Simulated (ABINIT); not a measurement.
An input for ABINIT 10.8.3.22 (patched build) (NaH (Fm-3m)):

```
acell 3*1.0 Angstrom
rprim 
  -0.000000000000 2.386421665200 2.386421665200
  2.386421665200 -0.000000000000 2.386421665200
  2.386421665200 2.386421665200 -0.000000000000
ntypat 2
znucl 11 1
natom 2
typat 1 2
xred 
  0.000000000000 0.000000000000 0.000000000000
  0.500000000000 0.500000000000 0.500000000000
pp_dirpath "pseudos"
pseudos "Na.upf, H.upf"
ecut 38
ngkpt 4 4 4
nshiftk 1
shiftk 0 0 0
kptopt 1
chksymbreak 0
istwfk *1
occopt 1
irdwfk 1
optdriver 3
nband 57
ecuteps 5
inclvkb 2
awtr 1
symchi 1
gwcalctyp 1
nfreqre 0
nfreqim 14
gwrpacorr 1
indata_prefix "in"
outdata_prefix "out"
tmpdata_prefix "tmp"
```

```sh
abinit run.abi > log
```

Question: How long will it take on 1 MPI rank of Arm Neoverse V2, shared host, and how much memory?

It took 20 s; on shared hardware allow 9.8 s to 39 s. Peak host memory was 0.18 GiB.

[Paths, hosts, dates, memory and timing lines, banners, echoed tables and standing remarks are left out of the program output.]

[Logs are printed without paths, hosts, clocks, repeated set-up lines and the standing remarks that a program may print on its own settings, such as how far it seeks lower states.]

[Runs of the session that timed out or met a known fault of the program may be left out.]

[Hosts, paths, dates, database ids (printed as entryN), source tags and the programs' standing remarks are cut or masked in the printed files.]

[G0W0 gaps are taken among the corrected bands and points alone; a level outside them can change the order at an edge.]

[Where the unnamed code stands beside ABINIT at settings called matched, ABINIT's density can come from a denser mesh and the files from another edition; pairs whose starting gaps differed by over 0.03 eV were left out, so agreement reads better than it is.]
